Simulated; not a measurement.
**TlBr (Pm-3m) at temperature and pressure**

Wanted: expansion, heat capacity and stiffness of TlBr along isobars.

Program: an electronic-structure code. Level of theory: DFT PBE, scalar-relativistic, plane waves, PAW. Results are calculated unless marked as measured.

### 1. The starting structure

It takes space group Pm-3m (No. 221, cubic). Conventional cell: a = 3.980 Å, b = 3.980 Å, c = 3.980 Å, α = 90.00°, β = 90.00°, γ = 90.00°. Nearest to Tl lie 8 Br at 3.45 Å. Nearest to Br lie 8 Tl at 3.45 Å. Farther neighbours and most contacts between anions are not listed.

As a file:

```cif
data_structure
_symmetry_space_group_name_H-M 'P 1'
_symmetry_Int_Tables_number 1
_cell_length_a 3.9800
_cell_length_b 3.9800
_cell_length_c 3.9800
_cell_angle_alpha 90.000
_cell_angle_beta 90.000
_cell_angle_gamma 90.000
_cell_volume 63.04
loop_
_atom_site_label
_atom_site_type_symbol
_atom_site_fract_x
_atom_site_fract_y
_atom_site_fract_z
_atom_site_occupancy
Tl1 Tl 0.00000 0.00000 0.00000 1
Br2 Br 0.50000 0.50000 0.50000 1
```

### 2. A first coarse run

A cheap single point shows whether the cell is a metal or an insulator and how far it is from rest; that sets the k-mesh and the occupations of what follows.

File input.yaml:

```yaml
crystal:
  lattice:
    - [3.98, 0.0, 0.0]
    - [0.0, 3.98, 0.0]
    - [0.0, 0.0, 3.98]
  atoms:
    - { symbol: Tl, position: [0.0, 0.0, 0.0] }
    - { symbol: Br, position: [0.5, 0.5, 0.5] }
kpoints:
  mp_grid: { grid: [4, 4, 4] }
hamiltonian:
  xc: pbe
scf:
  occupations: { method: gaussian, width: 0.1 }
output:
  forces: true
  stress: true
  eigenvalues: true
```

Launch:

```
> dft run input.yaml --threads 4 --pin off --max-ram 8192MiB --backend cpu --events-out ev --progress --plain --runs-dir out
```

Numbers of over 12 decimals in the logs are rounded to 6 here.

Output:

```text
Engine: dft, aarch64-unknown-linux-gnu
Pseudopotentials: kind: paw
Pseudopotential: Tl, paw, valence charge 13, recommended cutoff 420 eV (normal), Tl.paw
Pseudopotential: Br, paw, valence charge 7, recommended cutoff 420 eV (normal), Br.paw
Functional definition: PBE
  parameter kappa = 0.804
  parameter beta = 0.066725
  exchange = pbe_x(kappa = kappa, mu = beta*pi^2/3)
  correlation = pbe_c(beta = beta)
Crystal: 2 atoms, lattice volume = 63.045 Å³
Basis set: ecut = 420 eV, 1237 PW (Γ), exchange–correlation on 54×54×54 points (8 copies of the dense FFT grid, shifted against one another)
Bands: 14, of which v1, the nominal top of the filled ones, is band 10 counted from 1 (9 counted from 0)
Symmetry: 48 space group operations
Space group: Pm-3m (ITA 221), of the structure as read, at distance tolerance 4.0e-5 Å
k-points: 10 of 64
Non-local potential: Tl, projectors of the file, l = 0: 2, l = 1: 2, l = 2: 2, l = 3: 1
Non-local potential: Br, projectors of the file, l = 0: 2, l = 1: 2, l = 2: 2
PAW form: soft (Blöchl's): semilocal exchange-correlation on the pseudo side does not see the compensation charge
PAW one-centre angular grid: Tl, 590 points (default); XC on 64 Gauss nodes
PAW one-centre angular grid: Br, 110 points (default); XC on 64 Gauss nodes
Initial density: superposition of atomic densities (neutral atoms: chi_scale 0, normalization atom), corrected by the library's trained network
Initial wavefunctions: pseudopotential atomic-orbital guess
Functional: x = pbe(κ = 0.804, μ = 0.219515), c = pbe(β = 0.066725)
SCF iter   1: F=—  HF=-14228.982954 eV  |F-HF|=—  |Δ(HF+E_count)|=         —  Δρ=8.54e-4  dr2=9.08e-4  ethr=1.77e-3  ⟨swp⟩=6.2  Hψ=792  notcnv=0
preconditioner: auto → Resta (q_TF=auto, 2.253 Å⁻¹)  ε∞=3.6  [insulator: Δε(μ)=1.850 eV  Ē_g=13.064 eV  σ=0.100 eV  W_gap=1.00  n_scr=18 (ndim 8)  ℏωp=20.9 eV  f_vac=0.000  D(μ)=0.00/eV (n_scr^D=0)  ε∞_Penn≈3.6]
SCF iter   2: F=—  HF=-14228.982040 eV  |F-HF|=—  |Δ(HF+E_count)|=   9.14e-4  Δρ=5.51e-4  dr2=3.67e-4  ethr=4.54e-6  ⟨swp⟩=3.1  Hψ=376  notcnv=0
SCF iter   3: F=—  HF=-14228.981968 eV  |F-HF|=—  |Δ(HF+E_count)|=   7.27e-5  Δρ=3.26e-4  dr2=1.29e-4  ethr=1.84e-6  ⟨swp⟩=1.0  Hψ=140  notcnv=0
SCF iter   4: F=—  HF=-14228.981948 eV  |F-HF|=—  |Δ(HF+E_count)|=   2.00e-5  Δρ=5.61e-5  dr2=1.45e-6  ethr=6.43e-7  ⟨swp⟩=2.0  Hψ=240  notcnv=0
SCF iter   5: F=—  HF=-14228.981956 eV  |F-HF|=—  |Δ(HF+E_count)|=   8.45e-6  Δρ=2.39e-5  dr2=7.54e-7  ethr=7.24e-9  ⟨swp⟩=2.1  Hψ=241  notcnv=0
SCF iter   6: F=—  HF=-14228.981956 eV  |F-HF|=—  |Δ(HF+E_count)|=   7.80e-8  Δρ=1.89e-5  dr2=4.86e-7  ethr=3.77e-9  ⟨swp⟩=1.0  Hψ=140  notcnv=0
SCF iter   7: F=—  HF=-14228.981956 eV  |F-HF|=—  |Δ(HF+E_count)|=   7.71e-8  Δρ=1.35e-5  dr2=2.49e-7  ethr=2.43e-9  ⟨swp⟩=1.0  Hψ=140  notcnv=0
SCF iter   8: F=-14228.981956 eV  HF=-14228.981956 eV  |F-HF|=5.69e-8  |Δ(HF+E_count)|=   5.54e-8  Δρ=7.33e-6  dr2=7.44e-8  ethr=5.00e-10  ⟨swp⟩=3.5  Hψ=528  notcnv=0
SCF 1 converged in 8 iterations: F = -14228.981956 eV  dr2 = 7.44e-8
  greatest PAW one-centre occupation: 0.967 electrons in one spin orbital (limit 2), on the Tl atom at site 0 (counted from 0), in its partial waves of l = 2
SCF converged after 8 iterations
Free energy (F): -14228.981956 eV
Harris-Foulkes:  -14228.981956 eV  (|F-HF|=5.69e-8)
Internal energy: -14228.981956 eV  (E = F + TS)
E sigma→0 (E₀):  -14228.981956 eV
Fermi energy:    6.088026 eV
--- Per-component energies (eV) ---
  E_band       = -41.502661
  E_kinetic    = 464.819934
  E_local      = -1221.670452  (includes V_loc(G=0)·N_el)
  E_nonlocal   = 388.132097
  E_hartree    = 426.864128
  E_xc         = -495.669300
  E_vxc        = -245.851544  (∫ρ·V_xc dr)
  E_paw        = -12408.507766  (= ΣΔE_a)
  E_vpaw       = -280.659478  (= ΣTr[D̂ρ^β])
  E_aug_tail   = 0.000033  (compensation charges beyond the density's cutoff)
  E_ewald      = -1382.950630
  E_smearing   = -0.000000  (= −TS)
  E_closure    = -0.000000  (closes the sum)
  Σ components = -14228.981956   (vs F -14228.981956, Δ=0.00e0)
--- Forces (eV/Å), atoms counted from 1 ---
  atom   1  Tl    -0.00000000     0.00000000     0.00000000
  atom   2  Br     0.00000000    -0.00000000     0.00000000
  max |Σ_I F_I| component: 3.35e-30 eV/Å
--- Stress (GPa, compression-positive) ---
        1.356231       0.000000       0.000000
        0.000000       1.356231       0.000000
        0.000000       0.000000       1.356231
  P = ⅓ Tr σ = 1.3562 GPa (13.562 kbar)
--- Band table (eV; the first three rows and the last of 10) ---
  k-point 0: bands = [... 6 lower, 0.5087, 3.8585, 3.8585, 3.8585, 12.1672, 12.1672, 12.3811, 12.3811]
  k-point 1: bands = [... 6 lower, 0.0540, 4.0947, 4.0947, 4.2411, 9.2361, 11.6400, 11.6400, 12.5432]
  k-point 2: bands = [... 6 lower, -0.3793, 4.3597, 4.3597, 5.1636, 7.0124, 10.9191, 10.9191, 13.1660]
  k-point 9: bands = [... 6 lower, 2.4050, 3.2411, 3.2411, 3.2411, 7.2948, 7.2948, 7.2948, 17.9699]
```

It took 0.37 s on 4 threads of Arm Neoverse V2, shared host; peak memory 0.28 GiB.

A gap read on the k-mesh alone can miss the band edges.

Numbers from this step:

* pressure: 1.356 GPa
* gap on the k-mesh: 1.849 eV
* volume per atom: 31.52 Å³

The start is under 1.4 GPa at this level and looks like an insulator or semiconductor on this mesh.

### 3. Finding the static equilibrium

Phonons are second derivatives about a minimum, so cell and atoms are relaxed first, inside the symmetry of the start.

input.yaml, the sections that differ from step 2:

```yaml
kpoints:
  mp_grid: { grid: [8, 8, 8] }
scf:
  occupations: { method: gaussian, width: 0.02 }
relax:
  adjacent_minimum: "off"
  f_tol: 0.005
  max_steps: 80
  cell: { stress_tol: 0.05 }
# crystal, hamiltonian, output: as in step 2
```

Output:

```text
[...]
Crystal: 2 atoms, lattice volume = 63.045 Å³
Basis set: ecut = 420 eV, 1237 PW (Γ), exchange–correlation on 54×54×54 points (8 copies of the dense FFT grid, shifted against one another)
Bands: 14, of which v1, the nominal top of the filled ones, is band 10 counted from 1 (9 counted from 0)
Symmetry: 48 space group operations
[...]
k-points: 35 of 512
[...]
SCF iter   1: F=—  HF=-14228.994758 eV  |F-HF|=—  |Δ(HF+E_count)|=         —  Δρ=5.38e-4  dr2=2.78e-4  ethr=1.77e-3  ⟨swp⟩=6.6  Hψ=2839  notcnv=0
[...]
SCF iter  10: F=-14228.993958 eV  HF=-14228.993958 eV  |F-HF|=2.75e-10  |Δ(HF+E_count)|=   2.07e-7  Δρ=8.09e-7  dr2=4.78e-10  ethr=5.00e-10  ⟨swp⟩=3.0  Hψ=1970  notcnv=0
SCF 1 converged in 10 iterations: F = -14228.993958 eV  dr2 = 4.78e-10
[...]
relax step   1: F+E_penalty+E_count = -14228.99395815 eV  Δ(F+E_penalty+E_count) = +0.000e0 eV  max|allowed force component| = 2.485e-29 eV/Å  Δτ_max = 0.0000 Å  P = +1.229 GPa  Ω = 63.045 Å³  (10 SCF iters, dr2 threshold 1.00e-7 eV, accepted)
Crystal: 2 atoms, lattice volume = 64.972 Å³
Basis set: ecut = 420 eV, 1309 PW (Γ), exchange–correlation on 54×54×54 points (8 copies of the dense FFT grid, shifted against one another)
[...]
iter 1 solved again at ethr=7.59e-6 eV; its pass at ethr=3.10e-3 eV (dr2=1.52e-3 eV) is discarded
[...]
SCF iter   5: F=-14229.003986 eV  HF=-14229.003986 eV  |F-HF|=1.22e-8  |Δ(HF+E_count)|=   3.22e-7  Δρ=5.92e-6  dr2=2.36e-8  ethr=1.00e-9  ⟨swp⟩=6.7  Hψ=2460  notcnv=0
SCF 2 converged in 5 iterations: F = -14229.003986 eV  dr2 = 2.36e-8
relax step   2: F+E_penalty+E_count = -14229.00398639 eV  Δ(F+E_penalty+E_count) = -1.003e-2 eV  max|allowed force component| = 2.169e-30 eV/Å  Δτ_max = 0.0000 Å  P = +0.509 GPa  Ω = 64.972 Å³  energy of the carried Pulay correction = -2.912e-4 eV  (5 SCF iters, dr2 threshold 2.00e-7 eV, accepted)
Crystal: 2 atoms, lattice volume = 66.405 Å³
[...]
SCF iter   4: F=-14229.006239 eV  HF=-14229.006239 eV  |F-HF|=1.75e-7  |Δ(HF+E_count)|=   2.22e-6  Δρ=1.55e-5  dr2=1.34e-7  ethr=1.00e-9  ⟨swp⟩=5.0  Hψ=3016  notcnv=0
SCF 3 converged in 4 iterations: F = -14229.006239 eV  dr2 = 1.34e-7
relax step   3: F+E_penalty+E_count = -14229.00623918 eV  Δ(F+E_penalty+E_count) = -2.253e-3 eV  max|allowed force component| = 1.052e-29 eV/Å  Δτ_max = 0.0000 Å  P = +0.051 GPa  Ω = 66.405 Å³  energy of the carried Pulay correction = -4.986e-4 eV  (4 SCF iters, dr2 threshold 2.00e-7 eV, accepted)
[...]
relax step   4: F+E_penalty+E_count = -14229.00624365 eV  Δ(F+E_penalty+E_count) = -4.466e-6 eV  max|allowed force component| = 1.824e-30 eV/Å  Δτ_max = 0.0000 Å  P = +0.003 GPa  Ω = 66.570 Å³  energy of the carried Pulay correction = -5.220e-4 eV  (4 SCF iters, dr2 threshold 6.60e-9 eV, accepted)
Basis set: ecut = 420 eV, 1309 PW (Γ), exchange–correlation on 60×60×60 points (8 copies of the dense FFT grid, shifted against one another)
[...]
SCF iter   1: F=—  HF=-14229.006729 eV  |F-HF|=—  |Δ(HF+E_count)|=         —  Δρ=6.79e-5  dr2=4.86e-7  ethr=7.03e-6  ⟨swp⟩=2.3  Hψ=4042  notcnv=0
eigensolver tolerance schedule: the retry pair's looser diagonalisation over-reported the residual by 2892.74 of it (diagonalisation noise at an unbounded share of the residual, at the tolerance the schedule requests for it); recorded, not acted on — ethr = c·dr2/N_el stays at c = 1.0e-1
[...]
SCF iter   2: F=—  HF=-14229.006730 eV  |F-HF|=—  |Δ(HF+E_count)|=   1.38e-6  Δρ=3.54e-5  dr2=1.27e-7  ethr=2.43e-9  ⟨swp⟩=3.2  Hψ=1172  notcnv=0
[...]
SCF iter   5: F=-14229.006732 eV  HF=-14229.006732 eV  |F-HF|=4.37e-11  |Δ(HF+E_count)|=  8.80e-10  Δρ=2.68e-7  dr2=1.97e-11  ethr=1.00e-12  ⟨swp⟩=6.5  Hψ=2432  notcnv=0
SCF 5 converged in 5 iterations: F = -14229.006732 eV  dr2 = 1.97e-11
relax step   5: F+E_penalty+E_count = -14229.00673177 eV  Δ(F+E_penalty+E_count) = -4.881e-4 eV  max|allowed force component| = 1.561e-30 eV/Å  Δτ_max = 0.0000 Å  P = -0.002 GPa  Ω = 66.570 Å³  stress off target by 1.72e-3 GPa  SCF on the basis re-selected at this cell (its energy is not comparable with the rows above)  (5 SCF iters)
basis re-selected at this cell: Δ(F+E_penalty+E_count) = -4.881e-4 eV, ΔP = -0.004 GPa vs the last step (what re-selecting the basis moved, of the pressure what is left beyond the Pulay correction that the steps carried, after the strain that the cell walked since its last selection, with what the two solves' SCF thresholds leave and, on support functions, any second-order correction that the steps lacked; it is no measure of the basis error at this ecutwfc). The dense FFT grid was sized anew with the basis: this SCF ran on 30×30×30 points, the steps before it on 27×27×27, so part of this shift can come from that change (see relax.cell in the input reference). [rest of the remark cut]
SCF converged after 5 iterations
Free energy (F): -14229.006732 eV
[...]
Internal energy: -14229.006732 eV  (E = F + TS)
E sigma→0 (E₀):  -14229.006732 eV
Fermi energy:    5.437302 eV
[...]
--- Stress (GPa, compression-positive) ---
       -0.001724      -0.000000      -0.000000
       -0.000000      -0.001724      -0.000000
        0.000000      -0.000000      -0.001724
  P = ⅓ Tr σ = -0.0017 GPa (-0.017 kbar)
--- Band table (eV; the first three rows and the last of 35) ---
  k-point 0: bands = [... 6 lower, -0.0765, 3.3644, 3.3644, 3.3644, 11.4832, 11.4832, 11.4832, 11.5939]
  k-point 1: bands = [... 6 lower, -0.1789, 3.4238, 3.4238, 3.4266, 10.1351, 11.2966, 11.2966, 11.6929]
  k-point 2: bands = [... 6 lower, -0.4282, 3.5744, 3.5744, 3.6656, 8.5000, 10.8460, 10.8460, 11.9786]
  k-point 34: bands = [... 6 lower, 1.6738, 2.7796, 2.7796, 2.7796, 6.7926, 6.7926, 6.7926, 16.9392]
--- Relaxed structure (4 steps of the walk, 4 accepted, 1 SCFs on fresh bases) ---
  F+E_penalty+E_count = -14229.00673177 eV   max|allowed force component| = 1.561e-30 eV/Å   (the final SCF, on the basis selected at the relaxed cell)
  cell:  # Å, volume = 66.5698 Å³
    - [4.052836, 0, 0]
    - [0, 4.052836, 0]
    - [0, 0, 4.052836]
  atoms:
    - { symbol: Tl, position: [0, 0, 0] }
    - { symbol: Br, position: [0.5, 0.5, 0.5] }
```

The job ended after 3 s (4 threads; peak memory 0.34 GiB).

The steps of the relaxation:

```
step  energy less that of the first step (eV)  largest force component (eV/Å)  pressure (GPa)  volume (Å³)
   1                                   0.0000                          0.0000            1.23        63.04
   2                                  -0.0100                          0.0000            0.51        64.97
   3                                  -0.0123                          0.0000            0.05        66.40
   4                                  -0.0123                          0.0000            0.00        66.57
  5*                                  -0.0128                          0.0000            0.00        66.57
```

Relaxation steps marked * repeat the geometry before them on a plane-wave basis chosen anew for their cell, so energy and pressure can jump there.

Forces are held to the 48 operations that the run works with; a distortion that breaks them can't arise in this run.

```
conventional cell, symmetrised  before  after  change
                         a (Å)   3.980  4.053  +1.8 %
                         b (Å)   3.980  4.053  +1.8 %
                         c (Å)   3.980  4.053  +1.8 %
              volume (Å³/atom)   31.52  33.28  +5.6 %
```

Final coordinates:

```xyz
2
Lattice="4.0528 0.0000 0.0000 0.0000 4.0528 0.0000 0.0000 0.0000 4.0528" Properties=species:S:1:pos:R:3 pbc="T T T"
Tl    0.0000    0.0000    0.0000
Br    2.0264    2.0264    2.0264
```

This step gave:

* pressure: -0.001724 GPa
* gap on the k-mesh: 1.994 eV
* volume per atom: 33.28 Å³

The relaxation ends with a pressure of 0.00 GPa.

### 4. Tight relaxation

The thresholds are tightened for a last relaxation ahead of the phonons, and where mesh or smearing change with them the cell follows.

input.yaml, the sections that differ from step 3:

```yaml
crystal:
  lattice:
    - [4.052835551, 0.0, 0.0]
    - [0.0, 4.052835551, 0.0]
    - [0.0, 0.0, 4.052835551]
  atoms:
    - { symbol: Tl, position: [0.0, 0.0, 0.0] }
    - { symbol: Br, position: [0.5, 0.5, 0.5] }
scf:
  occupations: { method: fixed }
relax:
  adjacent_minimum: "off"
  f_tol: 0.001
  max_steps: 60
  cell: { stress_tol: 0.01 }
# kpoints, hamiltonian, output: as in step 3
```

Output:

```text
[...]
Crystal: 2 atoms, lattice volume = 66.570 Å³
Basis set: ecut = 420 eV, 1309 PW (Γ), exchange–correlation on 60×60×60 points (8 copies of the dense FFT grid, shifted against one another)
Bands: 14, of which v1, the nominal top of the filled ones, is band 10 counted from 1 (9 counted from 0)
Symmetry: 48 space group operations
[...]
k-points: 35 of 512
[...]
k-point 34: bands = [... 6 lower, 1.6738, 2.7796, 2.7796, 2.7796, 6.7926, 6.7926, 6.7926, 16.9391]
--- Relaxed structure (1 steps of the walk, 1 accepted, 1 SCFs on fresh bases) ---
[...]
cell:  # Å, volume = 66.5698 Å³
    - [4.052835551, 0.0, 0.0]
    - [0.0, 4.052835551, 0.0]
    - [0.0, 0.0, 4.052835551]
  atoms:
    - { symbol: Tl, position: [0.0, 0.0, 0.0] }
    - { symbol: Br, position: [0.5, 0.5, 0.5] }
[key lines of the parts left out:]
SCF converged after 8 iterations
Free energy (F): -14229.006732 eV
Fermi energy:    4.440411 eV
P = ⅓ Tr σ = -0.0017 GPa (-0.017 kbar)
```

The job ended after 1.6 s (4 threads; peak memory 0.34 GiB).

Little changed from the start: no atom moved by 0.005 Å and no cell edge by 0.1 %.

Numbers from this step:

* pressure: -0.001721 GPa

The residual pressure is -0.0017 GPa, small enough for phonons.

### 5. A faulty attempt

This input was changed on purpose, to see how the program answers.

input.yaml, the sections that differ from step 4:

```yaml
kpoints:
  mp_grid: { grid: [9, 9, 9] }
scf:
  occupations: { method: fixed }
  max_iter: 50
output:
  eigenvalues: true
phonons:
  supercell: [2, 2, 2]
  thermal_expansion: {}
# crystal, hamiltonian: as in step 4
# relax: removed
```

Output:

```text
Error: 3 input errors — fix all and re-run
  1. invalid value for `phonons.supercell`: axis 0: the count 2 must divide kpoints.mp_grid.grid dimension 9 — the displaced supercells solve the k-mesh folded onto them, whose points must be the deck's own; the next dimension that the batch's repeats divide is 10
  2. invalid value for `phonons.supercell`: axis 1: the count 2 must divide kpoints.mp_grid.grid dimension 9 — the displaced supercells solve the k-mesh folded onto them, whose points must be the deck's own; the next dimension that the batch's repeats divide is 10
  3. invalid value for `phonons.supercell`: axis 2: the count 2 must divide kpoints.mp_grid.grid dimension 9 — the displaced supercells solve the k-mesh folded onto them, whose points must be the deck's own; the next dimension that the batch's repeats divide is 10
```

It took 0.03 s on 4 threads; peak memory 0.029 GiB.

The input was rejected at the start.

The program's message: “Error: 3 input errors — fix all and re-run
  1. invalid value for `phonons.supercell`: axis 0: the count 2 must divide kpoints.mp_grid.grid dimension 9 — the displaced supercells solve the k-mesh fold …”

The fault put into the input: a k mesh that the supercell doesn't divide.

(Continued in part 2 of 3.)

[Logs are printed without paths, hosts, clocks, repeated set-up lines and the standing remarks that a program may print on its own settings, such as how far it seeks lower states.]

[Hosts, paths, dates, database ids (printed as entryN), source tags and the programs' standing remarks are cut or masked in the printed files.]

[A step with changed settings may run another functional than the one named; its input shows which.]
